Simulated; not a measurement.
# Dielectric function and optical constants of BaO, part 2 of 2

Aim: the dielectric function of BaO, and the optical constants that follow from it. The cell comes from an older database entry, whose edges can differ from later determinations, mostly by under a per cent.

DFT, PBE, plane-wave PAW, default files, scalar-relativistic, independent-particle optical response without local fields.

So far. Step 2 (Ground state and bands): There is a gap, 1.97 eV on the path, so no carriers' term is needed. The cell is left with a pressure of 3.0 GPa, as it stands unrelaxed at this level.

The database entry behind the starting cell differs from later determinations by our own check (about 0.7 % short), so it need not match the best structure at ambient conditions.

## 3. Spectrum

With the density converged, the vertical transitions are summed over the zone.

This step: DFT, PBE, plane-wave PAW, default files, scalar-relativistic, independent-particle optical response without local fields.

File input.yaml:

```yaml
crystal:
  lattice:
    - [0.0, 2.75, 2.75]
    - [2.75, 0.0, 2.75]
    - [2.75, 2.75, 0.0]
  atoms:
    - { symbol: Ba, position: [0.0, 0.0, 0.0] }
    - { symbol: O, position: [0.5, 0.5, 0.5] }
kpoints:
  mp_grid: { grid: [7, 7, 7] }
scf:
  occupations: { method: fixed }
hamiltonian:
  xc: pbe
  pseudopotentials: { kind: paw }
output:
  optics:
    e_range: [0, 20]
    de: 0.05
    sigma: 0.15
    nscf_kmesh: { grid: [8, 8, 8] }
    bands: { spectra_wanted_up_to: 20 }
```

The run is started by

```console
$ dft run input.yaml --threads 4 --pin off --max-ram 8192MiB --backend cpu --events-out ev --progress --plain --runs-dir out
```

Numbers of over 12 decimals in the logs are rounded to 6 here.

Output:

```text
[...]
Crystal: 2 atoms, lattice volume = 41.594 Å³
Basis set: ecut = 420 eV, 869 PW (Γ)
Bands: 12, of which v1, the nominal top of the filled ones, is band 8 counted from 1 (7 counted from 0)
Symmetry: 48 space group operations
[...]
k-points: 20 of 343
[...]
SCF iter   1: F=—  HF=-6519.530530 eV  |F-HF|=—  |Δ(HF+E_count)|=         —  Δρ=5.21e-4  dr2=3.23e-5  ethr=1.77e-3  ⟨swp⟩=4.9  Hψ=1414  notcnv=0  defer=33
[...]
SCF iter  10: F=-6519.530940 eV  HF=-6519.530940 eV  |F-HF|=9.09e-13  |Δ(HF+E_count)|=  5.55e-11  Δρ=2.49e-8  dr2=2.66e-13  ethr=1.00e-12  ⟨swp⟩=4.3  Hψ=1339  notcnv=0
SCF 1 converged in 10 iterations: F = -6519.530940 eV  dr2 = 2.66e-13
[...]
NSCF: frozen V_eff on 29 k-points
output.optics: what the bands over the 29 summed would add to eps1, eps2 and the energy-loss function is held between a lower and an upper bound (9 Lanczos steps). eps1, eps2 and their loss function (loss_summed_bands) are given on every row as the summed bands alone make them. Along an axis, on a row where the two bounds hold the loss function to about 1 % of the greater of itself and 0.5 % of |1/eps|, its cell (loss_completed) is given, with the completed eps1 and eps2 that it is formed of (a cell that is left empty reads nan in the table and null in the record). The two bounds hold it so along every axis on all 401 rows up to 20.000 eV. [rest of the remark cut]
SCF converged after 10 iterations
Free energy (F): -6519.530940 eV
[...]
Internal energy: -6519.530940 eV  (E = F + TS)
E sigma→0 (E₀):  -6519.530940 eV
Fermi energy:    8.827352 eV
[...]
--- Band table (eV; the first three rows and the last of 20) ---
  k-point 0: bands = [... 4 lower, -1.4102, 8.3681, 8.3681, 8.3681, 12.5709, 13.6143, 13.6143, 13.6143]
  k-point 1: bands = [... 4 lower, -1.4343, 7.9795, 8.1345, 8.1345, 13.2473, 13.5075, 13.9613, 13.9613]
  k-point 2: bands = [... 4 lower, -1.4871, 7.3137, 7.6744, 7.6744, 13.3196, 14.8859, 14.8859, 15.2325]
  k-point 19: bands = [... 4 lower, -1.5325, 7.4679, 8.3751, 8.6633, 12.9952, 14.0689, 16.0347, 17.6748]
```

Wall time 3.3 s (4 threads of Intel Xeon Platinum 8375C at 2.90GHz (Ice Lake), shared host); peak memory 0.77 GiB.

Numbers from this step:

- electronic dielectric constant ε∞, mean over x, y and z (by symmetry where fewer were run): 4.402
- absorption onset, first axis (α over 10⁴ cm⁻¹, or the direct gap if that lies higher): 2.227 eV
- main peak of Im epsilon, first axis: 7.794 eV
- photocurrent from vertical transitions in a film 500 nm thick on a perfect mirror (two passes), AM1.5G, no front reflection, all carriers collected: 10.64 mA/cm²
- least direct gap on the mesh: 1.968 eV
- bands summed: 29
- spectra valid up to: 22.70 eV
- program's estimate of the k-sum error in Im epsilon: 0.12 %
- electrons in the f-sum: 12.57

The Im ε, any direction has structure finer than the step of the table below, so its rows give means over 0.5 eV, whole bins alone (the curve runs from 0 to 20 eV). Peaks (eV: height): 6.55: 5.53, 7.80: 7.37, 14.65: 3.44, 18.40: 3.39.

The Im ε, any direction by photon energy; means over each step:

```
photon energy (eV)  Im ε, any direction
               1.5                    0
               2.0               0.0411
               2.5                0.605
               3.0                0.825
               3.5                0.873
               4.0                0.946
               4.5                 1.40
               5.0                 1.84
               5.5                 2.41
               6.0                 3.20
               6.5                 5.11
               7.0                 4.59
               7.5                 6.00
               8.0                 6.18
               8.5                 4.68
               9.0                 4.01
               9.5                 2.57
              10.0                 2.13
              10.5                 2.61
              11.0                 1.78
              11.5                 1.00
              12.0                0.569
              12.5                0.152
              13.0                0.790
              13.5                 2.23
              14.0                 2.70
              14.5                 3.16
              15.0                 2.82
              15.5                 2.56
              16.0                 2.28
              16.5                 2.78
              17.0                 2.50
              17.5                 2.38
              18.0                 3.00
              18.5                 3.27
              19.0                 2.27
              19.5                 1.96
```

Re ε, any direction against photon energy:

photon energy (eV), Re ε, any direction and a bar from the least value:
```
      0.0       4.40 #######################
      0.5       4.42 #######################
      1.0       4.49 #######################
      1.5       4.62 ########################
      2.0       4.93 #########################
      2.5       5.19 ##########################
      3.0       4.97 #########################
      3.5       4.99 #########################
      4.0       5.22 ##########################
      4.5       5.58 ############################
      5.0       5.63 ############################
      5.5       5.83 #############################
      6.0       6.11 ##############################
      6.5       5.32 ###########################
      7.0       4.08 #####################
      7.5       4.10 #####################
      8.0       0.64 ######
      8.5       0.80 #######
      9.0      -0.53 #
      9.5      -0.17 ###
     10.0       0.73 #######
     10.5       0.46 ######
     11.0       0.02 ####
     11.5       0.38 #####
     12.0       0.75 #######
     12.5       1.75 ###########
     13.0       3.12 #################
     13.5       3.51 ###################
     14.0       2.24 #############
     14.5       2.12 #############
     15.0       1.12 ########
     15.5       0.85 #######
     16.0       1.30 #########
     16.5       1.15 #########
     17.0       0.60 ######
     17.5       1.05 ########
     18.0       1.03 ########
     18.5      -0.10 ###
     19.0      -0.84 
     19.5      -0.19 ###
     20.0      -0.46 ##
```

Refractive index n and extinction k against photon energy:

```
photon energy (eV)      n       k
                 0   2.10       0
                 1   2.12       0
                 2   2.22  1.0e-3
                 3   2.24   0.185
                 4   2.29   0.201
                 5   2.40   0.379
                 6   2.55   0.611
                 7   2.24   0.962
                 8   1.84    1.66
                 9   1.33    1.51
                10   1.20   0.848
                11  0.948   0.940
                12  0.923   0.318
                13   1.78   0.227
                14   1.69   0.780
                15   1.42   0.945
                16   1.39   0.798
                17   1.25   0.981
                18   1.45    1.03
                19  0.885    1.27
                20  0.730   0.996
```

The loss function −Im 1/ε at q → 0, any direction has structure finer than the step of the table below, so its rows give means over 1 eV, whole bins alone (the curve runs from 0 to 20 eV). Peaks (eV: height): 9.8: 0.477, 11.4: 0.930.

The loss function −Im 1/ε at q → 0, any direction by energy loss; means over each step:

```
energy loss (eV)  loss function −Im 1/ε at q → 0, any direction
               1                                              0
               2                                        0.00506
               3                                         0.0315
               4                                         0.0348
               5                                         0.0519
               6                                         0.0689
               7                                          0.115
               8                                          0.161
               9                                          0.266
              10                                          0.408
              11                                          0.602
              12                                          0.505
              13                                         0.0753
              14                                          0.202
              15                                          0.292
              16                                          0.335
              17                                          0.361
              18                                          0.309
              19                                          0.414
```

Values under 1 per cm are given as 1. The absorption coefficient, any direction by photon energy:

photon energy (eV), log10 absorption coefficient, any direction (1/cm) and a bar:
```
        0        0.0 
        1        0.0 
        2        2.3 ###########
        3        4.8 ######################
        4        4.9 #######################
        5        5.3 #########################
        6        5.6 ##########################
        7        5.8 ###########################
        8        6.1 #############################
        9        6.1 #############################
       10        5.9 ############################
       11        6.0 ############################
       12        5.6 ##########################
       13        5.5 ##########################
       14        6.0 ############################
       15        6.2 #############################
       16        6.1 #############################
       17        6.2 #############################
       18        6.3 #############################
       19        6.4 ##############################
       20        6.3 ##############################
```

From ε follow the optical constants at some laser and lamp lines:

```
wavelength (nm)     n      k  R (%)        1/α
           1550  2.11  0.000   12.8  over 1 mm
            800  2.15  0.000   13.4  over 1 mm
            633  2.21  0.000   14.2     128 µm
            532  2.30  0.090   15.6     472 nm
            450  2.25  0.174   15.1     206 nm
            308  2.30  0.202   15.8     121 nm
            193  2.62  0.993   25.7      15 nm
```

Rows near the edge hang on the gap, which this functional as a rule makes too small, and phonon-assisted absorption is left out.

A film 1 µm thick would pass 32 % of daylight and look orange in transmission (x = 0.567, y = 0.421). A larger true gap would move the edge to shorter wavelengths and change the colour.

The f-sum over the summed bands holds 12.6 of the cell's 16 electrons outside the frozen cores, 4 of which lie in bands more than 12 eV below the Fermi level, whose transitions come at higher energies. Up to 20 eV the strength has a mean oscillator energy of 10.0 eV, well above the main peak, so higher transitions carry much of it.

## 4. Static response with local fields

A static field by perturbation theory: the induced potential is included, and the Born charges come with it.

This step: DFT, PBE, plane-wave PAW, default files, scalar-relativistic, static field response by perturbation theory with local fields.

input.yaml, the sections that differ from step 3:

```yaml
dielectric: {}
# crystal, kpoints, scf, hamiltonian: as in step 3
# output: removed
```

Output:

```text
[...]
Crystal: 2 atoms, lattice volume = 41.594 Å³
Basis set: ecut = 420 eV, 869 PW (Γ), exchange–correlation on 54×54×54 points (8 copies of the dense FFT grid, shifted against one another)
Bands: 12, of which v1, the nominal top of the filled ones, is band 8 counted from 1 (7 counted from 0)
Symmetry: 48 space group operations
k-points: 40 of 343 (irreducible under 8 space group operations, time reversal used)
[...]
SCF iter   1: F=—  HF=-6519.530529 eV  |F-HF|=—  |Δ(HF+E_count)|=         —  Δρ=5.36e-4  dr2=3.65e-5  ethr=1.77e-3  ⟨swp⟩=4.9  Hψ=2820  notcnv=0  defer=71
[...]
SCF iter  10: F=-6519.530930 eV  HF=-6519.530930 eV  |F-HF|=1.82e-12  |Δ(HF+E_count)|=  8.91e-11  Δρ=1.99e-8  dr2=9.40e-14  ethr=1.00e-12  ⟨swp⟩=4.3  Hψ=2819  notcnv=0
SCF 1 converged in 10 iterations: F = -6519.530930 eV  dr2 = 9.40e-14
[...]
DFPT response loops at Γ: preconditioner auto → none (the input reference at scf.mixing.eps_inf says where Resta's filter doesn't serve); β = 0.50; Broyden in place of MSR1
── the response to a field inside a basis, on 8×8×8 k-points: an SCF that follows is theirs, and a resumed run solves both again ──
Bands: 9, of which v1, the nominal top of the filled ones, is band 8 counted from 1 (7 counted from 0)
k-points: 60 of 512 (irreducible under 12 space group operations)
[...]
Eigensolver: Dense (60 Hₖ)
SCF iter   1: F=—  HF=-6519.532214 eV  |F-HF|=—  |Δ(HF+E_count)|=         —  Δρ=3.47e-4  dr2=8.73e-6  ethr=1.00e-1
[...]
SCF iter   4: F=-6519.532219 eV  HF=-6519.532219 eV  |F-HF|=1.31e-8  |Δ(HF+E_count)|=   2.09e-7  Δρ=1.21e-5  dr2=2.12e-8  ethr=2.47e-8
SCF 1 converged in 4 iterations: F = -6519.532219 eV  dr2 = 2.12e-8
[...]
SCF converged after 10 iterations
Free energy (F): -6519.530930 eV
[...]
Internal energy: -6519.530930 eV  (E = F + TS)
E sigma→0 (E₀):  -6519.530930 eV
Fermi energy:    8.827344 eV
[...]
--- Band table (eV; the first three rows and the last of 40) ---
  k-point 0: bands = [... 4 lower, -1.4102, 8.3681, 8.3681, 8.3681, 12.5709, 13.6143, 13.6143, 13.6143]
  k-point 1: bands = [... 4 lower, -1.4343, 7.9795, 8.1345, 8.1345, 13.2473, 13.5075, 13.9612, 13.9612]
  k-point 2: bands = [... 4 lower, -1.4871, 7.3137, 7.6744, 7.6744, 13.3196, 14.8859, 14.8859, 15.2325]
  k-point 39: bands = [... 4 lower, -1.5325, 7.4678, 8.3751, 8.6633, 12.9951, 14.0689, 16.0347, 17.6747]
--- Dielectric response (ions clamped): 3 representative field directions + reference, inside a basis on a mesh of 512 k-points (Σ response iterations 12) ---
  ε∞ (high-frequency dielectric tensor):
        4.205197    -0.000000     0.000000
       -0.000000     4.205197     0.000000
        0.000000     0.000000     4.205197
  Born effective charges Z* (e; rows j = field, columns β = displacement):
    site 0:
         2.77000   -0.00000    0.00000
        -0.00000    2.77000    0.00000
        -0.00000   -0.00000    2.77000
    site 1:
        -2.77000    0.00000   -0.00000
         0.00000   -2.77000   -0.00000
         0.00000    0.00000   -2.77000
  Z* charge neutrality: 2.707e-3 e pre-enforcement
  solved inside a basis spanned on kpoints, on 8×8×8 k-points, its susceptibility summed on 12×12×12: ε∞ is read to err by 1.2e-2, Z* by 1.2e-2 e (field_mesh: kpoints solves on kpoints); Z* is corrected for what the basis lacks
```

Run time: 5.4 s. Hardware: 4 threads; peak memory 0.67 GiB.

Read-outs, printed or worked out from the files:

```
electronic dielectric constant ε∞, mean over x, y and z (by symmetry where fewer were run) : 4.205
```

ε∞ with local fields:

```
4.21 0.00 0.00
0.00 4.21 0.00
0.00 0.00 4.21
```

Diagonal elements. Born, by row:

```
atom  Z*xx (e)  Z*yy (e)  Z*zz (e)
 Ba1      2.77      2.77      2.77
  O2     -2.77     -2.77     -2.77
```

Mean Born charges are Ba +2.77 and O -2.77, against formal valences of +2 and -2. That of Ba exceeds its valence by 38 %, the mark of charge moving along hybridised bonds as the atoms shift.

## 5. Results

```json
{
 "gap on the path": "1.97 eV",
 "least direct gap on the path": "1.97 eV",
 "electronic dielectric constant ε∞, mean over x, y and z (by symmetry where fewer were run) (independent particles)": "4.40",
 "absorption onset, first axis (α over 10⁴ cm⁻¹, or the direct gap if that lies higher)": "2.23 eV",
 "main peak of Im epsilon, first axis": "7.79 eV",
 "photocurrent from vertical transitions in a film 500 nm thick on a perfect mirror (two passes), AM1.5G, no front reflection, all carriers collected": "10.6 mA/cm²",
 "electronic dielectric constant ε∞, mean over x, y and z (by symmetry where fewer were run) (static response with local fields)": "4.21"
}
```

**Reading.** At this level (PBE, independent particles) BaO has ε∞ = 4.40 (4.21 with local fields) and n = 2.11 at 1550 nm; absorption sets in near 2.2 eV, and Im ε peaks at 7.8 eV. The gap on the path is direct, 1.97 eV. The absorption coefficient passes 10⁴ cm⁻¹ at 2.23 eV, inside the visible range. Distinct maxima of Im ε, read by a parabola through the highest points, lie at 6.54 eV (5.5), 7.79 eV (7.4), 14.64 eV (3.4) and 18.40 eV (3.4). The f-sum over the summed bands holds 12.6 of the cell's 16 electrons outside the frozen cores, 4 of which lie in bands more than 12 eV below the Fermi level, whose transitions come at higher energies. Up to 20 eV the strength has a mean oscillator energy of 10.0 eV, well above the main peak, so higher transitions carry much of it. A film 1 µm thick would pass 32 % of daylight and look orange in transmission (x = 0.567, y = 0.421). A larger true gap would move the edge to shorter wavelengths and change the colour. With local fields and the functional's kernel the static response is 4.21 against 4.40 for independent particles (-4 %). In the base spectrum excitons and phonon-assisted transitions are missing, and so are local fields; PBE gaps are as a rule too small, which pulls the onset down and ε∞ up. In the base run ε includes the program's bounded estimate of what the bands above those summed add. Spin-orbit coupling is left out although heavy atoms are present.

[Logs are printed without paths, hosts, clocks, repeated set-up lines and the standing remarks that a program may print on its own settings, such as how far it seeks lower states.]

[Hosts, paths, dates, database ids (printed as entryN), source tags and the programs' standing remarks are cut or masked in the printed files.]
